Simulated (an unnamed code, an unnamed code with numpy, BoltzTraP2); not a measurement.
## Strain and the band edges of Cs2Se

Aim: how do the band edges of Cs2Se move and split under small strains? The cell was relaxed beforehand at this level; its volume lies 11.0 % under that of the starting entry.

Main program and level: unnamed code; DFT LDA, scalar-relativistic, plane waves, PAW.

Most raw output is cut from this account.

## (1) Starting point

The structure is cubic, space group Fm-3m (No. 225). The conventional cell has a = 8.131 Å, b = 8.131 Å, c = 8.131 Å, α = 90.00°, β = 90.00°, γ = 90.00°. Nearest to Cs lie 4 Se at 3.52 Å. Se has 8 Cs at 3.52 Å nearest. Farther neighbours and most contacts between anions are not listed. That group holds within 0.01 Å; judged at 0.001 Å it is R-3m (No. 166).

Structure file:

```cif
data_structure
_symmetry_space_group_name_H-M 'P 1'
_symmetry_Int_Tables_number 1
_cell_length_a 5.7475
_cell_length_b 5.7475
_cell_length_c 5.7475
_cell_angle_alpha 60.048
_cell_angle_beta 60.048
_cell_angle_gamma 60.048
_cell_volume 134.40
loop_
_atom_site_label
_atom_site_type_symbol
_atom_site_fract_x
_atom_site_fract_y
_atom_site_fract_z
_atom_site_occupancy
Cs1 Cs 0.74986 0.74986 0.74986 1
Cs2 Cs 0.25014 0.25014 0.25014 1
Se3 Se 0.00000 0.00000 0.00000 1
```

## (2) Tighter thresholds

The runs that follow take small differences, which need a base closer to rest than an ordinary relaxation gives.

File input.yaml:

```yaml
crystal:
  lattice:
    - [2.8758477687, 1.6603714834, 4.6911516908]
    - [-2.8758477687, 1.6603714834, 4.6911516908]
    - [0.0, -3.3207429668, 4.6911516908]
  atoms:
    - { symbol: Cs, position: [0.7498612266, 0.7498612266, 0.7498612266] }
    - { symbol: Cs, position: [0.2501387734, 0.2501387734, 0.2501387734] }
    - { symbol: Se, position: [1.0, 0.0, 0.0] }
kpoints:
  mp_grid: { grid: [6, 6, 6] }
hamiltonian:
  xc: lda
scf:
  occupations: { method: fixed }
output:
  forces: true
  stress: true
  eigenvalues: true
relax:
  adjacent_minimum: "off"
  f_tol: 0.001
  max_steps: 60
  cell: { stress_tol: 0.01 }
```

Command:

```
$ dft run input.yaml --threads 2 --pin off --max-ram 5120MiB --backend cpu --events-out ev --progress --plain --runs-dir out
```

Wall time 11 s (2 threads of Arm Neoverse V1, shared host); peak memory 0.42 GiB.

Little changed from the start: no atom moved by 0.005 Å and no cell edge by 0.1 %.

This step gave:

```
free energy                         : -16396.4292 eV
pressure                            : 6.26e-4 GPa
energy per atom                     : -5465.4764 eV
volume per atom                     : 44.70 Å³
VBM k                               : 0, -0.5, -0.5
CBM k                               : 0, 0, 0
gap on the ground-state mesh        : 1.722 eV
direct gap on the ground-state mesh : 2.424 eV
```

## (3) Effective masses

Central differences along 13 directions give the curvature at each extremum. Two step lengths are used, which the caption names.

File input.yaml:

```yaml
crystal:
  lattice:
    - [2.8734006119, 1.6589586168, 4.6891074186]
    - [-2.8734006119, 1.6589586168, 4.6891074186]
    - [0.0, -3.3179172335, 4.6891074186]
  atoms:
    - { symbol: Cs, position: [0.7499277987, 0.7499277987, 0.7499277987] }
    - { symbol: Cs, position: [0.2500722013, 0.2500722013, 0.2500722013] }
    - { symbol: Se, position: [1.0, 0.0, 0.0] }
kpoints:
  mp_grid: { grid: [6, 6, 6] }
hamiltonian:
  xc: lda
scf:
  occupations: { method: gaussian, width: 0.01 }
  n_extra_bands: 9
output:
  eigenvalues: true
  eigenstates:
    kpoints:
      - [0.0, 0.0, 0.0]
      - [0.003658527, -0.003658527, 0.0]
      - [0.002112252, 0.002112252, -0.004224503]
      - [0.005970357, 0.005970357, 0.005970357]
      - [0.004080557, -0.001093382, -0.002987175]
      - [0.001093382, -0.004080557, 0.002987175]
      - [0.006808649, 0.00163471, 0.00422168]
      - [-0.00163471, -0.006808649, -0.00422168]
      [... 151 more points cut here ...]
checkpoint:
  read: start.run
  write: ck
  compress: false
  write_wavefunctions: false
  write_every: 100000
```

Run time: 11 s. Hardware: 2 threads; peak memory 0.51 GiB; 22 s of CPU time.

Numbers from this step:

| Item | Value |
| --- | --- |
| gap | 1.722 eV |
| least direct gap at the extrema | 2.424 eV |

Principal masses from central differences at 0.008 and 0.03 1/Å; none where several bands meet, where no mass tensor could be fitted or where the gap at the point is too small for a parabola. Band extrema:

```csv
band,point,k1,k2,k3,valleys in the zone,degeneracy,E - E_VBM (eV),direct gap there (eV),m1 (m_e),m2 (m_e),m3 (m_e),DOS mass of one valley (m_e),conductivity mass (m_e),non-parabolicity (1/eV)
conduction,Γ,0,0,0,1,1,1.722,2.471,0.308,0.308,0.308,0.308,0.308,-
conduction,F,0,-0.5,-0.5,3,1,2.424,2.424,0.52,1.09,1.09,0.854,0.8,-
valence,F,0,-0.5,-0.5,3,2,0,2.424,-,-,-,-,-,-
```

The refined gap is 1.722 eV, within a few meV of the value on the ground-state mesh. Spin–orbit coupling is left out, and with these heavy atoms it can move the edges and change the masses.

## (4) Strained cell: uniform, +0.5 %

Uniform scaling of the cell gives the volume potentials and the stiffness against it.

The cell differs from the one that the last finished run ended in (a 5.744 → 5.773 Å, b 5.744 → 5.773 Å, c 5.744 → 5.773 Å).

File input.yaml:

```yaml
crystal:
  lattice:
    - [2.8877676149, 1.6672534098, 4.7125529557]
    - [-2.8877676149, 1.6672534098, 4.7125529557]
    - [0.0, -3.3345068197, 4.7125529557]
  atoms:
    - { symbol: Cs, position: [0.7499277987, 0.7499277987, 0.7499277987] }
    - { symbol: Cs, position: [0.2500722013, 0.2500722013, 0.2500722013] }
    - { symbol: Se, position: [1.0, 0.0, 0.0] }
kpoints:
  mp_grid: { grid: [6, 6, 6] }
hamiltonian:
  xc: lda
scf:
  occupations: { method: gaussian, width: 0.01 }
  n_extra_bands: 7
output:
  forces: true
  stress: true
  eigenvalues: true
  eigenstates:
    kpoints: [[0.0, 0.0, 0.0], [0.0, 0.5, 0.5], [0.5, 0.0, 0.5], [0.5, 0.5, 0.0]]
  write_potential: true
  volumetric_format: npy
relax:
  adjacent_minimum: "off"
  f_tol: 0.002
  max_steps: 30
```

Run time: 6.1 s. Hardware: 2 threads; peak memory 0.42 GiB.

Hardly anything moved in the relaxation; the energy changed by under 0.2 meV an atom.

From the run's Fermi level; bands 1 to 17 are filled. Levels at the listed points:

```csv
k1,k2,k3,band 15 (eV),band 16 (eV),band 17 (eV),band 18 (eV),band 19 (eV),band 20 (eV)
0,0,0,-1.57,-1.57,-1.569,0.8493,2.359,2.359
0,0.5,0.5,-1.759,-0.8494,-0.8494,1.583,2.952,3.262
0.5,0,0.5,-1.759,-0.8494,-0.8494,1.583,2.952,3.262
0.5,0.5,0,-1.759,-0.8494,-0.8494,1.583,2.952,3.262
```

The pressure is -0.24 GPa.

## (5) Strained cell: uniform, -0.5 %

The same strain reversed: the difference of the two runs gives the linear term.

The cell differs from the one that the last finished run ended in (a 5.773 → 5.716 Å, b 5.773 → 5.716 Å, c 5.773 → 5.716 Å).

Changes to input.yaml since step 4:

```diff
@@ -2,5 +2,5 @@
   lattice:
-    - [2.8877676149, 1.6672534098, 4.7125529557]
-    - [-2.8877676149, 1.6672534098, 4.7125529557]
-    - [0.0, -3.3345068197, 4.7125529557]
+    - [2.8590336088, 1.6506638237, 4.6656618815]
+    - [-2.8590336088, 1.6506638237, 4.6656618815]
+    - [0.0, -3.3013276473, 4.6656618815]
   atoms:
```

The job ended after 6.9 s (2 threads; peak memory 0.42 GiB; 14 s of CPU time).

No atom moved by 0.005 Å in the relaxation.

From the run's Fermi level; bands 1 to 17 are filled. Levels at the listed points:

```csv
k1,k2,k3,band 15 (eV),band 16 (eV),band 17 (eV),band 18 (eV),band 19 (eV),band 20 (eV)
0,0,0,-1.652,-1.652,-1.651,0.8731,2.308,2.308
0,0.5,0.5,-1.823,-0.8733,-0.8732,1.541,2.962,3.24
0.5,0,0.5,-1.823,-0.8733,-0.8732,1.541,2.962,3.24
0.5,0.5,0,-1.823,-0.8733,-0.8732,1.541,2.962,3.24
```

The pressure is 0.25 GPa.

## (6) Strained cell: along x, +0.5 %

A stretch along x gives the potentials and stresses for that axis.

The cell differs from the one that the last finished run ended in (a 5.716 → 5.751 Å, b 5.716 → 5.751 Å, c 5.716 → 5.744 Å, γ 60.0 → 60.3°).

Changes to input.yaml since step 5:

```diff
@@ -2,5 +2,5 @@
   lattice:
-    - [2.8590336088, 1.6506638237, 4.6656618815]
-    - [-2.8590336088, 1.6506638237, 4.6656618815]
-    - [0.0, -3.3013276473, 4.6656618815]
+    - [2.8877676149, 1.6589586168, 4.6891074186]
+    - [-2.8877676149, 1.6589586168, 4.6891074186]
+    - [0.0, -3.3179172335, 4.6891074186]
   atoms:
```

The job ended after 20 s (2 threads; peak memory 0.5 GiB; 40 s of CPU time).

Step by step:

```csv
step,energy less that of the first step (eV),largest force component (eV/Å)
1,0.0000,0.0079
2,0.0000,0.0046
3,0.0000,0.0002
```

The run keeps the 4 symmetry operations that it works with, so distortions that break them were not tested.

The relaxed structure:

```
Cs Se
1.0
     2.88777    1.65896    4.68911
    -2.88777    1.65896    4.68911
     0.00000   -3.31792    4.68911
Cs Se
2 1
Direct
  0.74931 0.74931 0.75057
  0.25069 0.25069 0.24943
  0.00000 0.00000 0.00000
```

From the run's Fermi level; bands 1 to 17 are filled. Levels at the listed points:

```csv
k1,k2,k3,band 15 (eV),band 16 (eV),band 17 (eV),band 18 (eV),band 19 (eV),band 20 (eV)
0,0,0,-1.601,-1.597,-1.595,0.8561,2.338,2.344
0,0.5,0.5,-1.782,-0.8607,-0.8561,1.566,2.956,3.251
0.5,0,0.5,-1.782,-0.8607,-0.8561,1.566,2.956,3.251
0.5,0.5,0,-1.78,-0.8594,-0.8579,1.573,2.949,3.26
```

First to last step the energy falls by 0.000 eV; the largest move, 0.005 Å, is that of Cs2 and 1 other atom alike.

## (7) Strained cell: along x, -0.5 %

The cell differs from the one that the last finished run ended in (a 5.751 → 5.737 Å, b 5.751 → 5.737 Å, γ 60.3 → 59.8°).

Changes to input.yaml since step 6:

```diff
@@ -2,4 +2,4 @@
   lattice:
-    - [2.8877676149, 1.6589586168, 4.6891074186]
-    - [-2.8877676149, 1.6589586168, 4.6891074186]
+    - [2.8590336088, 1.6589586168, 4.6891074186]
+    - [-2.8590336088, 1.6589586168, 4.6891074186]
     - [0.0, -3.3179172335, 4.6891074186]
```

The job ended after 21 s (2 threads; peak memory 0.5 GiB; 41 s of CPU time).

Step by step:

```csv
step,energy less that of the first step (eV),largest force component (eV/Å)
1,0.0000,0.0084
2,0.0000,0.0048
3,-0.0001,0.0002
```

Forces are held to the 4 operations that the run works with; a distortion that breaks them can't arise in this run.

Final coordinates:

```
Cs Se
1.0
     2.85903    1.65896    4.68911
    -2.85903    1.65896    4.68911
     0.00000   -3.31792    4.68911
Cs Se
2 1
Direct
  0.75060 0.75060 0.74928
  0.24940 0.24940 0.25072
  0.00000 0.00000 0.00000
```

From the run's Fermi level; bands 1 to 17 are filled. Levels at the listed points:

```csv
k1,k2,k3,band 15 (eV),band 16 (eV),band 17 (eV),band 18 (eV),band 19 (eV),band 20 (eV)
0,0,0,-1.627,-1.626,-1.622,0.8641,2.321,2.327
0,0.5,0.5,-1.802,-0.8688,-0.8641,1.557,2.955,3.25
0.5,0,0.5,-1.802,-0.8688,-0.8641,1.557,2.955,3.25
0.5,0.5,0,-1.804,-0.8667,-0.8655,1.549,2.962,3.241
```

## (8) Strained cell: along z, +0.5 %

A stretch along z gives the potentials and stresses for that axis.

The cell differs from the one that the last finished run ended in (a 5.737 → 5.763 Å, b 5.737 → 5.763 Å, c 5.744 → 5.763 Å).

Changes to input.yaml since step 7:

```diff
@@ -2,5 +2,5 @@
   lattice:
-    - [2.8590336088, 1.6589586168, 4.6891074186]
-    - [-2.8590336088, 1.6589586168, 4.6891074186]
-    - [0.0, -3.3179172335, 4.6891074186]
+    - [2.8734006119, 1.6589586168, 4.7125529557]
+    - [-2.8734006119, 1.6589586168, 4.7125529557]
+    - [0.0, -3.3179172335, 4.7125529557]
   atoms:
```

Elapsed: 10 s, on 2 threads; peak memory 0.43 GiB.

From the run's Fermi level; bands 1 to 17 are filled. Levels at the listed points:

```csv
k1,k2,k3,band 15 (eV),band 16 (eV),band 17 (eV),band 18 (eV),band 19 (eV),band 20 (eV)
0,0,0,-1.6,-1.595,-1.595,0.857,2.342,2.342
0,0.5,0.5,-1.78,-0.8578,-0.8571,1.569,2.955,3.255
0.5,0,0.5,-1.78,-0.8578,-0.8571,1.569,2.955,3.255
0.5,0.5,0,-1.78,-0.8578,-0.8571,1.569,2.955,3.255
```

## (9) Strained cell: along z, -0.5 %

The cell differs from the one that the last finished run ended in (a 5.763 → 5.725 Å, b 5.763 → 5.725 Å, c 5.763 → 5.725 Å, α 59.8 → 60.3°, β 59.8 → 60.3°, γ 59.8 → 60.3°).

Changes to input.yaml since step 8:

```diff
@@ -2,5 +2,5 @@
   lattice:
-    - [2.8734006119, 1.6589586168, 4.7125529557]
-    - [-2.8734006119, 1.6589586168, 4.7125529557]
-    - [0.0, -3.3179172335, 4.7125529557]
+    - [2.8734006119, 1.6589586168, 4.6656618815]
+    - [-2.8734006119, 1.6589586168, 4.6656618815]
+    - [0.0, -3.3179172335, 4.6656618815]
   atoms:
```

Wall time 10 s (2 threads); peak memory 0.42 GiB; 20 s of CPU time.

From the run's Fermi level; bands 1 to 17 are filled. Levels at the listed points:

```csv
k1,k2,k3,band 15 (eV),band 16 (eV),band 17 (eV),band 18 (eV),band 19 (eV),band 20 (eV)
0,0,0,-1.626,-1.626,-1.62,0.865,2.325,2.325
0,0.5,0.5,-1.802,-0.866,-0.865,1.555,2.958,3.248
0.5,0,0.5,-1.802,-0.866,-0.865,1.555,2.958,3.248
0.5,0.5,0,-1.802,-0.866,-0.865,1.555,2.958,3.248
```

## (10) Deformation potentials

Levels of different cells share no zero. Differences between bands need none; single edges are taken against the potential at the nuclei and a deep semicore band.

This step: DFT LDA, scalar-relativistic, plane waves, PAW (unnamed code with numpy post-processing).

Numbers from this step:

| Property | Result |
| --- | --- |
| conduction volume potential | -1.632 eV, from the deepest semicore band |
| valence volume potential | -0.042 eV, from the deepest semicore band |
| longitudinal constants | 23.1, 23.1, 22.4 GPa, along x, y and z of the run's Cartesian frame, ions relaxed |
| modulus for uniform scaling (Voigt) | 16.3 GPa |
| bulk modulus | 16.3 GPa |
| volume deformation potential of the gap | -1.59 eV, dE_gap/dlnV |
| pressure coefficient of the gap | 97.5 meV/GPa |

Central differences at +-0.005; hydro per unit volume strain; mean over a degenerate set; potential at the nuclei: smooth potential under a Gaussian of 0.2 Å, mean over atoms; neither reference gives absolute potentials. Deformation, by row:

```csv
strain,band,point,kx (Å⁻¹),ky (Å⁻¹),kz (Å⁻¹),"dE/d(strain), from the electrostatic potential at the nuclei (eV)",the same from the deepest semicore band (eV),lowest branch less the mean (eV),highest branch less the mean (eV)
hydro,conduction,Γ,0,0,0,-0.815,-1.632,-,-
hydro,valence,F,0.547,0.316,-0.447,0.775,-0.042,-0.004,0.004
xx,conduction,Γ,0,0,0,-0.815,-1.635,-,-
xx,valence,F,0.547,0.316,-0.447,0.794,-0.026,-0.465,0.465
xx,valence,F,0,-0.631,-0.447,0.738,-0.082,-0.13,0.13
zz,conduction,Γ,0,0,0,-0.814,-1.632,-,-
zz,valence,F,0.547,0.316,-0.447,0.78,-0.038,-0.086,0.086
```

One per cent more volume, by uniform scaling, moves the gap of 1.72 eV by -16 meV.

## (11) Outcome

```json
{
  "conduction volume potential": "-1.632 eV, from the deepest semicore band",
  "valence volume potential": "-0.042 eV, from the deepest semicore band",
  "longitudinal constants": "23.1, 23.1, 22.4 GPa, along x, y and z of the run's Cartesian frame, ions relaxed",
  "modulus for uniform scaling (Voigt)": "16.3 GPa",
  "bulk modulus": "16.3 GPa",
  "volume deformation potential of the gap": "-1.59 eV, dE_gap/dlnV",
  "pressure coefficient of the gap": "97.5 meV/GPa"
}
```

**Reading.** The gap changes by -1.59 eV per unit of uniform volume strain, and by 98 meV per GPa of hydrostatic pressure. Uniform shrinking of the cell opens the gap. Differences between bands need no reference. Shifts of a single edge depend on the reference, and neither one used here is absolute. Spin–orbit coupling is left out, which can shift and split bands of the heavier elements. If the crystal is layered, the relaxed spacing and all that follows from it lack the dispersion forces that bind the layers. The relaxation ended in space group Fm-3m.

[Launcher and loader lines and one remark on files are left out of these logs.]

[Logs are printed without paths, hosts, clocks, repeated set-up lines and the standing remarks that a program may print on its own settings, such as how far it seeks lower states.]

[Hosts, paths, dates, database ids (printed as entryN), source tags and the programs' standing remarks are cut or masked in the printed files.]
